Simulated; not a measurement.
## Polarisability and absorbance of two-dimensional SrSn2N2 (model structure)

Wanted: the polarisability per area and the absorbance of a SrSn2N2 (model structure) sheet. The cell was made here by substitution or stacking, whether or not such a phase is known. The cell given below was relaxed beforehand with the program.

Method: DFT, PBE, plane-wave PAW, default files, scalar-relativistic, independent-particle optical response without local fields.

## 1. The structure

The cell holds 5 atoms: 2 Sn, 1 Sr and 2 N. Its edges and angles: a = 3.472 Å, b = 3.472 Å, c = 35.182 Å, α = 90.0°, β = 90.0°, γ = 120.0°. All Pb replaced by Sn in a single layer of SrPb2N2. Vacuum lies along c.

## 2. Ground state and bands

First the ground state: is it a metal or has it a gap?

This step: DFT, PBE, plane-wave PAW, default files, scalar-relativistic, ground state.

File input.yaml:

```yaml
crystal:
  lattice:
    - [3.4720378705, 5.7e-09, 0.0]
    - [-1.7360189402, 3.0068729959, 0.0]
    - [0.0, 0.0, 35.1820569566]
  atoms:
    - { symbol: Sn, position: [0.0, 0.0, 0.2269654796] }
    - { symbol: Sn, position: [0.3333333333, 0.6666666667, 0.3928777685] }
    - { symbol: Sr, position: [0.6666666667, 0.3333333333, 0.3099216241] }
    - { symbol: "N", position: [0.0, 0.0, 0.357791] }
    - { symbol: "N", position: [0.3333333333, 0.6666666667, 0.2620522481] }
  periodic: [true, true, false]
kpoints:
  mp_grid: { grid: [9, 9, 1] }
  band_path:
    path:
      - [0.0, 0.0, 0.0]
      - [0.5, 0.0, 0.0]
      - [0.33333333, 0.33333333, 0.0]
      - [0.0, 0.0, 0.0]
    npoints: 20
scf:
  occupations: { method: fermi_dirac, width: 0.05 }
  n_extra_bands: 9
hamiltonian:
  xc: pbe
  pseudopotentials: { kind: paw }
output:
  forces: true
  stress: true
  populations: true
  write_bands: true
```

Run with:

```bash
$ dft run input.yaml --threads 4 --pin off --max-ram 8192MiB --backend cpu --events-out ev --progress --plain --runs-dir out
```

Numbers of over 12 decimals in the logs are rounded to 6 here.

The program printed:

```text
scf.n_extra_bands = 9 over 24 filled bands (N_el = 48.0): the run solves 33 bands
Engine: dft, x86_64-unknown-linux-gnu
Pseudopotentials: kind: paw
Pseudopotential: Sn, paw, valence charge 14, recommended cutoff 420 eV (normal), Sn.paw
Pseudopotential: Sr, paw, valence charge 10, recommended cutoff 420 eV (normal), Sr.paw
Pseudopotential: N, paw, valence charge 5, recommended cutoff 420 eV (normal), N.paw
Functional definition: PBE
  parameter kappa = 0.804
  parameter beta = 0.066725
  exchange = pbe_x(kappa = kappa, mu = beta*pi^2/3)
  correlation = pbe_c(beta = beta)
Crystal: 5 atoms, lattice volume = 367.300 Å³
Basis set: ecut = 420 eV, 7143 PW (Γ), exchange–correlation on 48×48×480 points (8 copies of the dense FFT grid, shifted against one another)
Bands: 33, of which v1, the nominal top of the filled ones, is band 24 counted from 1 (23 counted from 0)
Symmetry: 12 space group operations
Space group: P-3m1 (ITA 164), of the structure as read, at distance tolerance 7.2e-5 Å
k-points: 12 of 81
Non-local potential: Sn, projectors of the file, l = 0: 2, l = 1: 2, l = 2: 2, l = 3: 2
Non-local potential: Sr, projectors of the file, l = 0: 3, l = 1: 2, l = 2: 2
Non-local potential: N, projectors of the file, l = 0: 2, l = 1: 2, l = 2: 1
PAW form: soft (Blöchl's): semilocal exchange-correlation on the pseudo side does not see the compensation charge
PAW one-centre angular grid: Sn, 590 points (default); XC on 64 Gauss nodes
PAW one-centre angular grid: Sr, 110 points (default); XC on 64 Gauss nodes
PAW one-centre angular grid: N, 110 points (default); XC on 64 Gauss nodes
Initial density: superposition of atomic densities (neutral atoms: chi_scale 0, normalization atom), corrected by the library's trained network
Initial wavefunctions: pseudopotential atomic-orbital guess
Functional: x = pbe(κ = 0.804, μ = 0.219515), c = pbe(β = 0.066725)
SCF iter   1: F=—  HF=-16361.527394 eV  |F-HF|=—  |Δ(HF+E_count)|=         —  Δρ=1.75e-3  dr2=6.91e-2  ethr=1.77e-3  ⟨swp⟩=18.9  Hψ=3754  notcnv=0  defer=7
preconditioner: auto → Resta (q_TF=auto, 1.944 Å⁻¹)  ε∞=1.5  [insulator: Δε(μ)=1.898 eV  Ē_g=17.838 eV  σ=0.050 eV  W_gap=1.00  n_scr=20 (ndim 8)  ℏωp=13.1 eV  f_vac=0.710  D(μ)=0.00/eV (n_scr^D=0)  ε∞_Penn≈1.5  vacuum switching on, ρ_ref=2.3e-2 e/Å³]
SCF iter   2: F=—  HF=-16361.526048 eV  |F-HF|=—  |Δ(HF+E_count)|=   1.35e-3  Δρ=1.73e-3  dr2=7.28e-2  ethr=1.44e-4  ⟨swp⟩=4.6  Hψ=955  notcnv=0  defer=31
SCF iter   3: F=—  HF=-16361.517168 eV  |F-HF|=—  |Δ(HF+E_count)|=   8.88e-3  Δρ=1.05e-3  dr2=7.28e-3  ethr=1.44e-4  ⟨swp⟩=3.2  Hψ=518  notcnv=0  defer=31
SCF iter   4: F=—  HF=-16361.516467 eV  |F-HF|=—  |Δ(HF+E_count)|=   7.01e-4  Δρ=3.24e-4  dr2=3.00e-4  ethr=1.52e-5  ⟨swp⟩=3.1  Hψ=558  notcnv=0  defer=31
SCF iter   5: F=—  HF=-16361.516640 eV  |F-HF|=—  |Δ(HF+E_count)|=   1.73e-4  Δρ=7.98e-5  dr2=1.48e-5  ethr=6.24e-7  ⟨swp⟩=3.5  Hψ=822  notcnv=0  defer=31
SCF iter   6: F=—  HF=-16361.516704 eV  |F-HF|=—  |Δ(HF+E_count)|=   6.36e-5  Δρ=1.82e-5  dr2=1.12e-6  ethr=3.09e-8  ⟨swp⟩=3.0  Hψ=811  notcnv=0  defer=31
SCF iter   7: F=—  HF=-16361.516704 eV  |F-HF|=—  |Δ(HF+E_count)|=   3.34e-7  Δρ=6.27e-6  dr2=1.39e-7  ethr=2.33e-9  ⟨swp⟩=2.9  Hψ=835  notcnv=0  defer=31
SCF iter   8: F=-16361.516704 eV  HF=-16361.516704 eV  |F-HF|=4.55e-9  |Δ(HF+E_count)|=   4.36e-8  Δρ=1.61e-6  dr2=8.28e-9  ethr=2.08e-10  ⟨swp⟩=20.9  Hψ=3006  notcnv=0
SCF 1 converged in 8 iterations: F = -16361.516704 eV  dr2 = 8.28e-9
  greatest PAW one-centre occupation: 0.992 electrons in one spin orbital (limit 2), on the Sn atom at site 1 (counted from 0), in its partial waves of l = 2
NSCF: frozen V_eff on 61 k-points
SCF converged after 8 iterations
Free energy (F): -16361.516704 eV
Harris-Foulkes:  -16361.516704 eV  (|F-HF|=4.55e-9)
Internal energy: -16361.516704 eV  (E = F + TS)
E sigma→0 (E₀):  -16361.516704 eV
Fermi energy:    -4.520324 eV
--- Per-component energies (eV) ---
  E_band       = -922.292714
  E_kinetic    = 875.745106
  E_local      = -122940.661830  (includes V_loc(G=0)·N_el)
  E_nonlocal   = 228.960700
  E_hartree    = 61103.252123
  E_xc         = -1059.645484
  E_vxc        = -507.914411  (∫ρ·V_xc dr)
  E_paw        = -11218.779328  (= ΣΔE_a)
  E_vpaw       = -784.918049  (= ΣTr[D̂ρ^β])
  E_aug_tail   = 0.000178  (compensation charges beyond the density's cutoff)
  E_ewald      = 56649.611831
  E_smearing   = -0.000000  (= −TS)
  E_closure    = -0.000000  (closes the sum)
  Σ components = -16361.516704   (vs F -16361.516704, Δ=0.00e0)
--- Forces (eV/Å), atoms counted from 1 ---
  atom   1  Sn    -0.00000000    -0.00000000     0.00036726
  atom   2  Sn     0.00000000     0.00000000    -0.00036726
  atom   3  Sr     0.00000000     0.00000000     0.00000000
  atom   4  N      0.00000000     0.00000000     0.00052196
  atom   5  N     -0.00000000     0.00000000    -0.00052196
  max |Σ_I F_I| component: 2.08e-17 eV/Å
--- 2D stress c σ (N/m, compression-positive) ---
       -0.031901       0.000000       0.000000
       -0.000000      -0.031901      -0.000000
        0.000000       0.000000       0.000000
  P = ½ c Tr σ = -0.0319 N/m
--- Band table (eV; the first three rows and the last of 12) ---
  k-point 0: bands = [... 20 lower, -6.5558, -6.1044, -6.1044, -5.4896, -3.5924, -3.0152, -1.3452 (-1.3452°), -0.3042 (-0.3183°), ... 5 higher]
  k-point 1: bands = [... 20 lower, -6.6280, -6.2783, -6.2419, -5.5289, -2.9567, -2.6932, -1.2352 (-1.2351°), -0.4193 (-0.4206°), ... 5 higher]
  k-point 2: bands = [... 20 lower, -6.8552, -6.5222, -6.0456, -5.6682, -2.3502, -1.9357, -1.3461, -0.9656 (-0.9656°), ... 5 higher]
  k-point 11: bands = [... 20 lower, -7.6295, -7.6295, -5.6349, -5.6349, -2.8911, -2.6514, -1.5758, -1.5758, ... 5 higher]
  ° read free of the cell's end (the report's vacuum.weakly_bound_levels)
--- Löwdin populations: 5 sites ---
  site symbol       q [e]
     0     Sn     13.5044
     1     Sn     13.5044
     2     Sr      8.3527
     3      N      6.1136
     4      N      6.1136
  spilling = 0.008574 (of n_electrons = 48.000000)
```

Elapsed: 6 s, on 4 threads of Intel Xeon 6975P-C (Granite Rapids), shared host; peak memory 0.89 GiB; 19 s of CPU time.

Read-outs, printed or worked out from the files:

* free energy: -16361.5167 eV
* Fermi energy: -4.520 eV
* gap by band count: 1.897 eV
* electrons: 48
* symmetry operations: 12
* gap on the k-mesh: 1.897 eV
* gap on the path: 1.773 eV
* least direct gap on the path: 1.782 eV

There is a gap, 1.77 eV on the path, so no carriers' term is needed.

The electronic bands at the labelled points (eV, zero at the Fermi level; v1 is the highest filled band, c1 the lowest empty one):

| point | v4 | v3 | v2 | v1 | c1 | c2 | c3 | c4 |
| --- | --- | --- | --- | --- | --- | --- | --- | --- |
| Γ | -2.04 | -1.58 | -1.58 | -0.97 | 0.93 | 1.50 | 3.17 | 4.22 |
| halfway | -2.41 | -2.07 | -1.52 | -1.11 | 2.12 | 2.56 | 3.26 | 3.34 |
| M | -2.86 | -2.41 | -1.70 | -0.98 | 0.80 | 1.16 | 2.04 | 4.37 |
| halfway | -3.30 | -2.79 | -1.38 | -1.07 | 1.39 | 1.45 | 2.68 | 4.04 |
| K | -3.11 | -3.11 | -1.11 | -1.11 | 1.63 | 1.87 | 2.94 | 2.94 |
| halfway | -2.75 | -2.52 | -1.28 | -1.23 | 2.73 | 2.88 | 3.29 | 3.41 |
| Γ | -2.04 | -1.58 | -1.58 | -0.97 | 0.93 | 1.50 | 3.17 | 4.22 |

## 3. Spectrum

The spectrum is a sum over vertical transitions between filled and empty bands at the fixed density, so many empty bands are needed.

This step: DFT, PBE, plane-wave PAW, default files, scalar-relativistic, independent-particle optical response without local fields.

input.yaml, the sections that differ from step 2:

```yaml
kpoints:
  mp_grid: { grid: [9, 9, 1] }
scf:
  occupations: { method: fixed }
output:
  optics:
    e_range: [0, 15]
    de: 0.05
    sigma: 0.15
    nscf_kmesh: { grid: [12, 12, 1] }
    bands: { spectra_wanted_up_to: 15 }
# crystal, hamiltonian: as in step 2
```

The program printed:

```text
[...]
Crystal: 5 atoms, lattice volume = 367.300 Å³
Basis set: ecut = 420 eV, 7143 PW (Γ)
Bands: 29, of which v1, the nominal top of the filled ones, is band 24 counted from 1 (23 counted from 0)
Symmetry: 12 space group operations
[...]
k-points: 12 of 81
[...]
SCF iter   1: F=—  HF=-16361.526892 eV  |F-HF|=—  |Δ(HF+E_count)|=         —  Δρ=1.72e-3  dr2=6.70e-2  ethr=1.77e-3  ⟨swp⟩=9.2  Hψ=2110  notcnv=0  defer=36
[...]
SCF iter  10: F=-16361.516709 eV  HF=-16361.516709 eV  |F-HF|=8.55e-11  |Δ(HF+E_count)|=  1.20e-10  Δρ=4.76e-8  dr2=6.90e-12  ethr=1.00e-12  ⟨swp⟩=20.5  Hψ=3204  notcnv=0
SCF 1 converged in 10 iterations: F = -16361.516709 eV  dr2 = 6.90e-12
[...]
NSCF: frozen V_eff on 19 k-points
[...]
output.optics: what the bands over the 96 summed would add to eps1, eps2 and the energy-loss function is held between a lower and an upper bound (6 Lanczos steps). eps1, eps2 and their loss function (loss_summed_bands) are given on every row as the summed bands alone make them. Along an axis, on a row where the two bounds hold the loss function to about 1 % of the greater of itself and 0.5 % of |1/eps|, its cell (loss_completed) is given, with the completed eps1 and eps2 that it is formed of (a cell that is left empty reads nan in the table and null in the record). The two bounds hold it so along every axis on all 301 rows up to 15.000 eV. [rest of the remark cut]
SCF converged after 10 iterations
Free energy (F): -16361.516709 eV
[...]
Internal energy: -16361.516709 eV  (E = F + TS)
E sigma→0 (E₀):  -16361.516709 eV
Fermi energy:    -5.489504 eV
[...]
--- Band table (eV; the first three rows and the last of 12) ---
  k-point 0: bands = [... 20 lower, -6.5557, -6.1043, -6.1043, -5.4895, -3.5922, -3.0150, -1.3451 (-1.3450°), -0.3027, ... 1 higher]
  k-point 1: bands = [... 20 lower, -6.6279, -6.2782, -6.2418, -5.5287, -2.9565, -2.6930, -1.2350 (-1.2350°), -0.4183, ... 1 higher]
  k-point 2: bands = [... 20 lower, -6.8551, -6.5221, -6.0455, -5.6681, -2.3501, -1.9355, -1.3458, -0.9654, ... 1 higher]
  k-point 11: bands = [... 20 lower, -7.6294, -7.6294, -5.6348, -5.6348, -2.8910, -2.6513, -1.5757, -1.5757, ... 1 higher]
  ° read free of the cell's end (the report's vacuum.weakly_bound_levels)
```

Wall time 29 s (4 threads); peak memory 1.5 GiB; 90 s of CPU time.

Numbers from this step:

* static polarisability along x: 7.362 Å
* onset (0.5 % absorbance, or the direct gap if higher): 1.783 eV
* strongest absorbance peak: 4.164 eV
* peak absorbance: 26.73 %
* least direct gap on the mesh: 1.783 eV
* bands summed: 96
* spectra valid up to: 22.56 eV
* program's estimate of the k-sum error in Im epsilon: 0.14 %
* electrons in the f-sum: 28.36

The absorbance of the free sheet, E ∥ x or y has structure finer than the step of the table below, so its rows give means over 0.5 eV, whole bins alone (the curve runs from 0 to 15 eV). Peaks (eV: height): 2.80: 24.5, 4.15: 26.7, 4.95: 23.2, 7.05: 17.5.

Absorbance of the free sheet, E ∥ x or y against photon energy; means over each step:

| photon energy (eV) | absorbance of the free sheet, E ∥ x or y (%) |
| --- | --- |
| 1.0 | 0 |
| 1.5 | 0.135 |
| 2.0 | 2.34 |
| 2.5 | 10.6 |
| 3.0 | 18.3 |
| 3.5 | 15.3 |
| 4.0 | 22.3 |
| 4.5 | 21.4 |
| 5.0 | 21.8 |
| 5.5 | 14.8 |
| 6.0 | 12.8 |
| 6.5 | 16.2 |
| 7.0 | 16.3 |
| 7.5 | 11.5 |
| 8.0 | 8.75 |
| 8.5 | 9.87 |
| 9.0 | 8.98 |
| 9.5 | 8.14 |
| 10.0 | 5.23 |
| 10.5 | 4.82 |
| 11.0 | 5.10 |
| 11.5 | 4.99 |
| 12.0 | 5.29 |
| 12.5 | 4.50 |
| 13.0 | 3.85 |
| 13.5 | 3.96 |
| 14.0 | 4.41 |
| 14.5 | 5.00 |

The Im polarisability per area, E ∥ x or y has structure finer than the step of the table below, so its rows give means over 0.5 eV, whole bins alone (the curve runs from 0 to 15 eV). Peaks (eV: height): 2.80: 18.9, 4.15: 14.3.

The Im polarisability per area, E ∥ x or y by photon energy; means over each step:

```csv
photon energy (eV),"Im polarisability per area, E ∥ x or y (Å)"
1.0,0
1.5,0.126
2.0,1.87
2.5,7.78
3.0,12.3
3.5,8.17
4.0,11.6
4.5,9.76
5.0,9.01
5.5,5.04
6.0,3.88
6.5,4.74
7.0,4.43
7.5,2.76
8.0,1.90
8.5,2.03
9.0,1.73
9.5,1.48
10.0,0.871
10.5,0.759
11.0,0.769
11.5,0.718
12.0,0.733
12.5,0.593
13.0,0.484
13.5,0.480
14.0,0.517
14.5,0.571
```

The Re polarisability per area, E ∥ x or y by photon energy:

photon energy (eV), Re polarisability per area, E ∥ x or y (Å) and a bar from the least value:
```
      0.0        7.4 #################
      0.5        7.5 #################
      1.0        8.0 ##################
      1.5        9.4 ####################
      2.0       11.2 ######################
      2.5       16.2 ##############################
      3.0        1.4 #######
      3.5        5.0 #############
      4.0        6.3 ###############
      4.5       -1.3 ###
      5.0       -2.5 #
      5.5       -3.4 
      6.0       -1.7 ###
      6.5       -1.9 ##
      7.0       -2.2 ##
      7.5       -2.9 #
      8.0       -2.3 ##
      8.5       -1.9 ##
      9.0       -1.8 ##
      9.5       -2.0 ##
     10.0       -1.6 ###
     10.5       -1.3 ###
     11.0       -1.1 ####
     11.5       -0.9 ####
     12.0       -0.9 ####
     12.5       -0.8 ####
     13.0       -0.7 ####
     13.5       -0.5 ####
     14.0       -0.5 #####
     14.5       -0.4 #####
     15.0       -0.5 ####
```

(Continued in part 2 of 2.)

[Logs are printed without paths, hosts, clocks, repeated set-up lines and the standing remarks that a program may print on its own settings, such as how far it seeks lower states.]

[Hosts, paths, dates, database ids (printed as entryN), source tags and the programs' standing remarks are cut or masked in the printed files.]
